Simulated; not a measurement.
All by the program, PBE, independent particles, with spin-orbit coupling, without spin polarisation; meshes and broadenings differ.

Question: Order these by least direct gap, lowest first.
A. BaO (Fm-3m), 20.8 Å³ an atom
B. BaHfO3 (P4mm), 14.5 Å³ an atom
C. HfO2 (P2_1/c), 11.5 Å³ an atom
D. KTaO3 (Pm-3m), 12.7 Å³ an atom

Answer: A (1.93 eV), D (2.63 eV), B (3.61 eV), C (4.24 eV).

For reference: BaHfO3, least direct gap 3.61 eV, ε∞ = 4.83 along the first axis, strongest peak along the first axis at 6.66 eV; BaO, least direct gap 1.93 eV, ε∞ = 4.40 along the first axis, strongest peak along the first axis at 7.79 eV; HfO2, least direct gap 4.24 eV, ε∞ = 5.14 along the first axis, strongest peak along the first axis at 5.91 eV; KTaO3, least direct gap 2.63 eV, ε∞ = 5.47 along the first axis, strongest peak along the first axis at 6.14 eV.

Wall times in the study that this comes from, which may hold more runs than are used here (cutoff 420 eV), on shared hosts:

| run | level | formula | atoms | k-mesh | dense mesh | hardware | wall time |
| --- | --- | --- | --- | --- | --- | --- | --- |
| SCF and bands | PBE | BaHfO3 | 5 | 6×6×6 | – | 4 threads of Arm Neoverse V2 | 4.9 s |
| SCF and optical response | PBE, spin-orbit | BaHfO3 | 5 | 6×6×6 | 6×6×6 | 4 threads of Arm Neoverse V2 | 8.7 min |
| SCF and bands | PBE | BaO | 2 | 7×7×7 | – | 4 threads of Intel Xeon Platinum 8375C at 2.90GHz (Ice Lake) | 2.7 s |
| SCF and optical response | PBE, spin-orbit | BaO | 2 | 7×7×7 | 8×8×8 | 4 threads of Intel Xeon Platinum 8375C at 2.90GHz (Ice Lake) | 16 s |
| SCF and bands | PBE | HfO2 | 12 | 4×4×4 | – | 8 threads of Arm Neoverse V1 | 7.8 s |
| SCF and optical response | PBE, spin-orbit | HfO2 | 12 | 4×4×4 | 4×4×4 | 8 threads of Arm Neoverse V1 | 19 min |
| SCF and bands | PBE | KTaO3 | 5 | 6×6×6 | – | 2 threads of Arm Neoverse V2 | 2.4 s |
| SCF and optical response | PBE, spin-orbit | KTaO3 | 5 | 6×6×6 | 6×6×6 | 2 threads of Arm Neoverse V2 | 2.2 min |
